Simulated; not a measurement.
## Magnetic state of CaMn2As2 from several starts

Wanted: the moments of CaMn2As2 and the energy of each order that was tried.

Calculated with an electronic-structure code; PBE; plane-wave spin-polarised DFT, collinear, default PAW files, self-consistent single point.

## 1. Set-up

The structure is trigonal, space group P-3m1 (No. 164). Conventional cell: a = 4.000 Å, b = 4.000 Å, c = 6.996 Å, α = 90.00°, β = 90.00°, γ = 120.00°. Nearest to Ca lie 6 As at 2.99 Å. Nearest to Mn lie 4 As at 2.41 to 2.44 Å. Nearest to As lie 4 Mn at 2.41 to 2.44 Å and 3 Ca at 2.99 Å. Farther neighbours are not listed.

## 2. Order 1, typed as ferro ++

The density is converged from the given moments; the state reached depends on that start.

All moments start parallel, the simplest order.

input.yaml reads:

```yaml
crystal:
  lattice:
    - [4.0003377127, 0.0, 0.0]
    - [-2.0001688564, 3.4643940829, 0.0]
    - [0.0, 0.0, 6.995535]
  atoms:
    - { symbol: Ca, position: [0.0, 0.0, 0.0] }
    - { symbol: Mn, position: [0.33333333, 0.66666667, 0.615869], spin: 3.5 }
    - { symbol: Mn, position: [0.66666667, 0.33333333, 0.384131], spin: 3.5 }
    - { symbol: As, position: [0.66666667, 0.33333333, 0.729099] }
    - { symbol: As, position: [0.33333333, 0.66666667, 0.270901] }
magnetization:
  spin_polarized: true
kpoints:
  mp_grid: { grid: [10, 10, 6] }
hamiltonian:
  xc: pbe
scf:
  occupations: { method: fermi_dirac, width: 0.1 }
  lower_state_search: "off"
checkpoint:
  write: ground.run
  compress: false
  write_wavefunctions: false
  write_every: 100000
```

Run with:

```bash
$ dft run input.yaml --threads 4 --pin off --max-ram 8192MiB --backend cpu --events-out ev --progress --plain --runs-dir out
```

Numbers of over 12 decimals in the logs are rounded to 6 here.

What it wrote:

```text
Engine: dft, aarch64-unknown-linux-gnu
Pseudopotentials: kind: paw
Pseudopotential: Ca, paw, valence charge 10, recommended cutoff 420 eV (normal), Ca.paw
Pseudopotential: Mn, paw, valence charge 15, recommended cutoff 420 eV (normal), Mn.paw
Pseudopotential: As, paw, valence charge 15, recommended cutoff 420 eV (normal), As.paw
Functional definition: PBE
  parameter kappa = 0.804
  parameter beta = 0.066725
  exchange = pbe_x(kappa = kappa, mu = beta*pi^2/3)
  correlation = pbe_c(beta = beta)
Crystal: 5 atoms, lattice volume = 96.949 Å³
Basis set: ecut = 420 eV, 1919 PW (Γ)
Bands: 47, of which v1, the nominal top of the filled ones, is band 35 counted from 1 (34 counted from 0)
Symmetry: 12 space group operations
Space group: P-3m1 (ITA 164), of the structure as read, at distance tolerance 4.6e-5 Å
Magnetic group: BNS 164.85 (UNI 1315), of the structure as read, at distance tolerance 4.6e-5 Å
k-points: 72 of 600
Non-local potential: Ca, projectors of the file, l = 0: 3, l = 1: 2, l = 2: 2
Non-local potential: Mn, projectors of the file, l = 0: 3, l = 1: 2, l = 2: 3, l = 3: 1
Non-local potential: As, projectors of the file, l = 0: 2, l = 1: 2, l = 2: 3, l = 3: 1
PAW form: soft (Blöchl's): semilocal exchange-correlation on the pseudo side does not see the compensation charge
PAW one-centre angular grid: Ca, 110 points (default); XC on 64 Gauss nodes
PAW one-centre angular grid: Mn, 590 points (default); XC on 64 Gauss nodes
PAW one-centre angular grid: As, 590 points (default); XC on 64 Gauss nodes
Initial density: superposition of atomic densities (chi_scale 0.1, normalization cell, long waves kept (reshape's long-wave potential 0.10 eV rms))
Starting moments: Σ|m| = 7 μB on 2 of 5 sites
Initial wavefunctions: pseudopotential atomic-orbital guess
Functional: x = pbe(κ = 0.804, μ = 0.219515), c = pbe(β = 0.066725)
SCF iter   1: F=—  HF=-19331.061296 eV  |F-HF|=—  |Δ(HF+E_count)|=         —  Δρ=6.61e-2 (↑3.69e-2 ↓6.61e-2)  dr2=1.09e1  dr2_m=3.89e-1  M=5.375 μB ∫|m|=6.149 μB  β_m=0.30  ethr=3.10e-3  ⟨swp⟩=8.9  Hψ=29458  notcnv=0  defer=2
preconditioner: auto → Kerker (q_TF=auto, 2.584 Å⁻¹)  [metal: Δε(μ)=0.016 eV  Ē_g=6.468 eV  σ=0.100 eV  W_gap=0.04  n_scr=34 (ndim 8)  ℏωp=19.2 eV  f_vac=0.000  D(μ)=4.49/eV (n_scr^D=36)]
spin=Collinear: Kerker preconditioning applied to the charge; magnetization (m = ρ↑ − ρ↓) channel mixes plain (no charge-response kernel on spin).
SCF iter   2: F=—  HF=-19329.726341 eV  |F-HF|=—  |Δ(HF+E_count)|=    1.33e0  Δρ=2.94e-2 (↑2.94e-2 ↓2.07e-2)  dr2=2.80e0  dr2_m=2.49e-1  M=5.847 μB ∫|m|=6.482 μB  β_m=0.30  ethr=3.10e-3  ⟨swp⟩=3.0  Hψ=13888  notcnv=0  defer=215
Mixer restart at iter 2: flushing history
spin-set hold released at iteration 2 (the charge has settled, or the pull on large starting moments outlasts its swing): the magnetisation degrees of freedom join the quasi-Newton model from the next iteration; the mixer history was flushed
SCF iter   3: F=—  HF=-19329.433046 eV  |F-HF|=—  |Δ(HF+E_count)|=   2.93e-1  Δρ=2.12e-2 (↑1.69e-2 ↓2.12e-2)  dr2=1.17e0  dr2_m=1.76e-1  M=5.697 μB ∫|m|=6.350 μB  β_m=0.54  ethr=3.10e-3  ⟨swp⟩=2.4  Hψ=8847  notcnv=0  defer=201
SCF iter   4: F=—  HF=-19329.289611 eV  |F-HF|=—  |Δ(HF+E_count)|=   1.43e-1  Δρ=2.36e-2 (↑2.36e-2 ↓7.63e-3)  dr2=9.77e-1  dr2_m=9.61e-2  M=5.562 μB ∫|m|=6.168 μB  β_m=0.52  ethr=1.67e-3  ⟨swp⟩=3.1  Hψ=10443  notcnv=0  defer=201
SCF iter   5: F=—  HF=-19329.186338 eV  |F-HF|=—  |Δ(HF+E_count)|=   1.03e-1  Δρ=5.12e-3 (↑5.12e-3 ↓3.20e-3)  dr2=4.25e-2  dr2_m=9.17e-3  M=5.382 μB ∫|m|=6.008 μB  β_m=0.67  ethr=1.40e-3  ⟨swp⟩=3.1  Hψ=11034  notcnv=0  defer=218
SCF iter   6: F=—  HF=-19329.186189 eV  |F-HF|=—  |Δ(HF+E_count)|=   1.49e-4  Δρ=2.24e-3 (↑2.24e-3 ↓1.34e-3)  dr2=1.06e-2  dr2_m=1.41e-3  M=5.318 μB ∫|m|=5.929 μB  β_m=0.74  ethr=6.07e-5  ⟨swp⟩=2.7  Hψ=10472  notcnv=0  defer=216
SCF iter   7: F=—  HF=-19329.186434 eV  |F-HF|=—  |Δ(HF+E_count)|=   2.45e-4  Δρ=1.20e-3 (↑5.79e-4 ↓1.20e-3)  dr2=4.20e-3  dr2_m=1.54e-4  M=5.286 μB ∫|m|=5.891 μB  β_m=0.87  ethr=1.52e-5  ⟨swp⟩=2.5  Hψ=9892  notcnv=0  defer=216
SCF iter   8: F=—  HF=-19329.186566 eV  |F-HF|=—  |Δ(HF+E_count)|=   1.32e-4  Δρ=4.83e-4 (↑4.83e-4 ↓4.34e-4)  dr2=9.93e-4  dr2_m=4.03e-6  M=5.273 μB ∫|m|=5.872 μB  β_m=0.77  ethr=6.00e-6  ⟨swp⟩=2.0  Hψ=8004  notcnv=0  defer=216
SCF iter   9: F=—  HF=-19329.186404 eV  |F-HF|=—  |Δ(HF+E_count)|=   1.62e-4  Δρ=2.23e-4 (↑2.23e-4 ↓1.69e-4)  dr2=1.46e-4  dr2_m=1.64e-6  M=5.269 μB ∫|m|=5.867 μB  β_m=0.89  ethr=1.42e-6  ⟨swp⟩=2.0  Hψ=10316  notcnv=0  defer=216
SCF iter  10: F=—  HF=-19329.186415 eV  |F-HF|=—  |Δ(HF+E_count)|=   1.11e-5  Δρ=3.27e-5 (↑3.26e-5 ↓3.27e-5)  dr2=5.76e-6  dr2_m=8.73e-8  M=5.267 μB ∫|m|=5.865 μB  β_m=0.94  ethr=2.08e-7  ⟨swp⟩=2.0  Hψ=8064  notcnv=0  defer=216
SCF iter  11: F=—  HF=-19329.186424 eV  |F-HF|=—  |Δ(HF+E_count)|=   8.71e-6  Δρ=1.62e-5 (↑1.08e-5 ↓1.62e-5)  dr2=1.88e-6  dr2_m=2.28e-8  M=5.267 μB ∫|m|=5.865 μB  β_m=0.97  ethr=8.23e-9  ⟨swp⟩=2.1  Hψ=8437  notcnv=0  defer=216
SCF iter  12: F=—  HF=-19329.186424 eV  |F-HF|=—  |Δ(HF+E_count)|=   1.71e-7  Δρ=9.82e-6 (↑9.82e-6 ↓8.80e-6)  dr2=6.90e-7  dr2_m=9.14e-10  M=5.267 μB ∫|m|=5.865 μB  β_m=0.90  ethr=2.69e-9  ⟨swp⟩=2.0  Hψ=7795  notcnv=0  defer=216
SCF iter  13: F=-19329.186424 eV  HF=-19329.186424 eV  |F-HF|=6.66e-8  |Δ(HF+E_count)|=   5.87e-8  Δρ=3.43e-6 (↑3.09e-6 ↓3.43e-6)  dr2=7.81e-8  dr2_m=1.31e-10  M=5.267 μB ∫|m|=5.865 μB  ethr=1.43e-10  ⟨swp⟩=2.0  Hψ=17469  notcnv=0
SCF 1 converged in 13 iterations: F = -19329.186424 eV  dr2 = 7.81e-8
  greatest PAW one-centre occupation: 1.001 electrons in one spin orbital (limit 2), on the Mn atom at site 2 (counted from 0), in its partial waves of l = 1
SCF converged after 13 iterations
Magnetization: 5.2666 μB (37.6333 up, 32.3667 down)
Absolute magnetization: 5.8625 μB (∫|ρ↑−ρ↓|, with the PAW one-centre terms)
Spin contamination: 0.2029 ħ² per cell (⟨S²⟩ above its minimum at these occupations)
Per-site moments (μB) at R_I (Å): [(0.000362322, 1.232376), (2.527472, 0.995460), (2.527472, 0.995460), (-0.088022, 0.995460), (-0.088022, 0.995460)]
Free energy (F): -19329.186424 eV
Harris-Foulkes:  -19329.186424 eV  (|F-HF|=6.66e-8)
Internal energy: -19329.061290 eV  (E = F + TS)
E sigma→0 (E₀):  -19329.123857 eV
Entropy (-TS):   -0.125134 eV (-25.027 meV/atom)
Fermi energy:    11.270398 eV
--- Per-component energies (eV) ---
  E_band       = -1116.463754
  E_kinetic    = 1097.989329
  E_local      = -9459.195492  (includes V_loc(G=0)·N_el)
  E_nonlocal   = -786.911414
  E_hartree    = 4430.778859
  E_xc         = -523.756869
  E_vxc        = -621.846066  (∫ρ·V_xc dr)
  E_paw        = -7135.075773  (= ΣΔE_a)
  E_vpaw       = -208.074878  (= ΣTr[D̂ρ^β])
  E_aug_tail   = -0.000008  (compensation charges beyond the density's cutoff)
  E_ewald      = -6952.889922
  E_smearing   = -0.125134  (= −TS)
  E_closure    = 0.000000  (closes the sum)
  Σ components = -19329.186424   (vs F -19329.186424, Δ=0.00e0)
```

Elapsed: 8.9 s, on 4 threads of Arm Neoverse V2, shared host; peak memory 0.71 GiB.

The column dr2 measures how far the density is from self-consistency, as an energy; F and HF (Harris–Foulkes) agree once it is small.

Site moment by atom:

```tsv
atom	site moment (μB)
Ca1	0.00
Mn2	2.53
Mn3	2.53
As4	-0.09
As5	-0.09
```

The run ends ferromagnetic, with moments up to 2.53 μB.

## 3. Order 2, typed as antiferro +−

Opposed moments come next; the k mesh has the same density, so that energies compare.

Edit input.yaml of step 2 so:

```diff
@@ -8,3 +8,3 @@
     - { symbol: Mn, position: [0.33333333, 0.66666667, 0.615869], spin: 3.5 }
-    - { symbol: Mn, position: [0.66666667, 0.33333333, 0.384131], spin: 3.5 }
+    - { symbol: Mn, position: [0.66666667, 0.33333333, 0.384131], spin: -3.5 }
     - { symbol: As, position: [0.66666667, 0.33333333, 0.729099] }
```

What it wrote:

```text
[...]
Crystal: 5 atoms, lattice volume = 96.949 Å³
Basis set: ecut = 420 eV, 1919 PW (Γ)
Bands: 47, of which v1, the nominal top of the filled ones, is band 35 counted from 1 (34 counted from 0)
Symmetry: 6 space group operations
[...]
k-points: 72 of 600 (time reversal used)
[...]
Starting moments: Σ|m| = 7 μB on 2 of 5 sites
Starting magnetic order: antiferromagnet; an inversion exchanges its spin sublattices: spin-degenerate at every k-point
[...]
SCF iter   1: F=—  HF=-19331.322377 eV  |F-HF|=—  |Δ(HF+E_count)|=         —  Δρ=4.68e-2 (↑4.68e-2 ↓4.68e-2)  dr2=9.05e0  dr2_m=9.51e-2  M=-0.000 μB ∫|m|=6.575 μB  β_m=0.30  ethr=3.10e-3  ⟨swp⟩=8.2  Hψ=29691  notcnv=0  defer=26
[...]
SCF iter  16: F=-19329.571755 eV  HF=-19329.571755 eV  |F-HF|=1.75e-8  |Δ(HF+E_count)|=   1.99e-8  Δρ=1.66e-6 (↑1.66e-6 ↓1.06e-6)  dr2=1.39e-8  dr2_m=1.49e-10  M=-0.000 μB ∫|m|=7.292 μB  ethr=1.43e-10  ⟨swp⟩=2.0  Hψ=12402  notcnv=0
SCF 1 converged in 16 iterations: F = -19329.571755 eV  dr2 = 1.39e-8
[...]
SCF converged after 16 iterations
Magnetization: -0.0000 μB (35.0000 up, 35.0000 down)
Absolute magnetization: 7.2966 μB (∫|ρ↑−ρ↓|, with the PAW one-centre terms)
[...]
Per-site moments (μB) at R_I (Å): [(-3.029253784176936e-7, 1.232376), (3.153077, 0.995460), (-3.153087, 0.995460), (-0.015181, 0.995460), (0.015183, 0.995460)]
Free energy (F): -19329.571755 eV
[...]
Internal energy: -19329.487303 eV  (E = F + TS)
E sigma→0 (E₀):  -19329.529529 eV
Entropy (-TS):   -0.084452 eV (-16.890 meV/atom)
Fermi energy:    11.493630 eV
[...]
```

Wall time 17 s (4 threads); peak memory 0.71 GiB; 69 s of CPU time.

Site moment by atom:

```tsv
atom	site moment (μB)
Ca1	0.00
Mn2	3.15
Mn3	-3.15
As4	-0.02
As5	0.02
```

The run ends antiferromagnetic, with moments up to 3.15 μB, 77.1 meV an atom below the first run in free energy.

## 4. Run 3 (antiferro q=(0,1/2,0) +−−+)

Wavevectors q are in fractions of the reciprocal vectors of the first cell as typed.

This order needs a doubled cell of 10 atoms.

input.yaml, the sections that differ from step 3:

```yaml
crystal:
  lattice:
    - [4.0003377127, 0.0, 0.0]
    - [-4.0003377128, 6.9287881658, 0.0]
    - [0.0, 0.0, 6.995535]
  atoms:
    - { symbol: Ca, position: [0.0, 0.0, 0.0] }
    - { symbol: Ca, position: [0.0, 0.5, 0.0] }
    - { symbol: Mn, position: [0.33333333, 0.333333335, 0.615869], spin: 3.5 }
    - { symbol: Mn, position: [0.33333333, 0.833333335, 0.615869], spin: -3.5 }
    - { symbol: Mn, position: [0.66666667, 0.166666665, 0.384131], spin: -3.5 }
    - { symbol: Mn, position: [0.66666667, 0.666666665, 0.384131], spin: 3.5 }
    - { symbol: As, position: [0.66666667, 0.166666665, 0.729099] }
    - { symbol: As, position: [0.66666667, 0.666666665, 0.729099] }
    - { symbol: As, position: [0.33333333, 0.333333335, 0.270901] }
    - { symbol: As, position: [0.33333333, 0.833333335, 0.270901] }
kpoints:
  mp_grid: { grid: [10, 5, 6] }
# magnetization, hamiltonian, scf, checkpoint: as in step 3
```

What it wrote:

```text
[...]
Crystal: 10 atoms, lattice volume = 193.899 Å³
Basis set: ecut = 420 eV, 3817 PW (Γ)
Bands: 93, of which v1, the nominal top of the filled ones, is band 70 counted from 1 (69 counted from 0)
Symmetry: 4 space group operations
[...]
k-points: 96 of 300
[...]
Starting moments: Σ|m| = 14 μB on 4 of 10 sites
[...]
Per-site moments (μB) at R_I (Å): [(0.00118563, 1.232376), (-0.00118563, 1.232376), (3.162742, 0.995460), (-3.162742, 0.995460), (-3.162742, 0.995460), (3.162742, 0.995460), (-0.0061823, 0.995460), (0.0061823, 0.995460), (0.0061823, 0.995460), (-0.0061823, 0.995460)]
Free energy (F): -38658.830327 eV
[...]
Internal energy: -38658.651875 eV  (E = F + TS)
E sigma→0 (E₀):  -38658.741101 eV
Entropy (-TS):   -0.178452 eV (-17.845 meV/atom)
Fermi energy:    11.321227 eV
[...]
[key lines of the parts left out:]
SCF converged after 14 iterations
Magnetization: 0.0000 μB (70.0000 up, 70.0000 down)
```

Elapsed: 26 s, on 4 threads; peak memory 2 GiB.

Site moment by atom:

```tsv
atom	site moment (μB)
Ca1	0.00
Ca2	0.00
Mn3	3.16
Mn4	-3.16
Mn5	-3.16
Mn6	3.16
As7	-0.01
As8	0.01
As9	0.01
As10	-0.01
```

The run ends antiferromagnetic, with moments up to 3.16 μB, 45.7 meV an atom below the first run in free energy.

## 5. Run 4 (antiferro q=(0,1/2,1/2) +−+−)

The density is converged from the given moments; the state reached depends on that start.

The cell is doubled to 10 atoms to hold this order.

This run holds the same structure in another cell (c 6.996 → 8.059 Å, α 90.0 → 60.2°, β 90.0 → 104.4°).

input.yaml, the sections that differ from step 4:

```yaml
crystal:
  lattice:
    - [4.0003377127, 0.0, 0.0]
    - [-4.0003377128, 6.9287881658, 0.0]
    - [-2.0001688564, 3.4643940829, 6.995535]
  atoms:
    - { symbol: Ca, position: [0.0, 0.0, 0.0] }
    - { symbol: Ca, position: [0.0, 0.5, 0.0] }
    - { symbol: Mn, position: [0.33333333, 0.025398835, 0.615869], spin: 3.5 }
    - { symbol: Mn, position: [0.33333333, 0.525398835, 0.615869], spin: -3.5 }
    - { symbol: Mn, position: [0.66666667, 0.974601165, 0.384131], spin: 3.5 }
    - { symbol: Mn, position: [0.66666667, 0.474601165, 0.384131], spin: -3.5 }
    - { symbol: As, position: [0.66666667, 0.802117165, 0.729099] }
    - { symbol: As, position: [0.66666667, 0.302117165, 0.729099] }
    - { symbol: As, position: [0.33333333, 0.197882835, 0.270901] }
    - { symbol: As, position: [0.33333333, 0.697882835, 0.270901] }
kpoints:
  mp_grid: { grid: [10, 10, 10] }
# magnetization, hamiltonian, scf, checkpoint: as in step 4
```

What it wrote:

```text
[...]
Crystal: 10 atoms, lattice volume = 193.899 Å³
Basis set: ecut = 420 eV, 3823 PW (Γ)
Bands: 93, of which v1, the nominal top of the filled ones, is band 70 counted from 1 (69 counted from 0)
Symmetry: 4 space group operations
[...]
k-points: 282 of 1000
[...]
Starting moments: Σ|m| = 14 μB on 4 of 10 sites
[...]
Per-site moments (μB) at R_I (Å): [(-0.018659, 1.232376), (0.018659, 1.232376), (2.914611, 0.995460), (-2.914611, 0.995460), (2.914611, 0.995460), (-2.914611, 0.995460), (-0.035806, 0.995460), (0.035806, 0.995460), (-0.035806, 0.995460), (0.035806, 0.995460)]
Free energy (F): -38658.581842 eV
[...]
Internal energy: -38658.368684 eV  (E = F + TS)
E sigma→0 (E₀):  -38658.475263 eV
Entropy (-TS):   -0.213158 eV (-21.316 meV/atom)
Fermi energy:    11.254752 eV
[...]
[key lines of the parts left out:]
SCF converged after 13 iterations
Magnetization: 0.0000 μB (70.0000 up, 70.0000 down)
```

Wall time 81 s (4 threads); peak memory 4.7 GiB; 5.3 min of CPU time.

The run ends antiferromagnetic, with moments up to 2.91 μB, 20.9 meV an atom below the first run in free energy.

(Continued in part 2 of 2.)

[Logs and program files are shortened in this print: banners, set-up blocks, solver, clock and traceback lines can be left out without a mark of their own.]

[Logs are printed without paths, hosts, clocks, repeated set-up lines and the standing remarks that a program may print on its own settings, such as how far it seeks lower states.]

[Hosts, paths, dates, database ids (printed as entryN), source tags and the programs' standing remarks are cut or masked in the printed files.]

[Where a cell is said to come from a database of computed structures, the database is the Materials Project.]
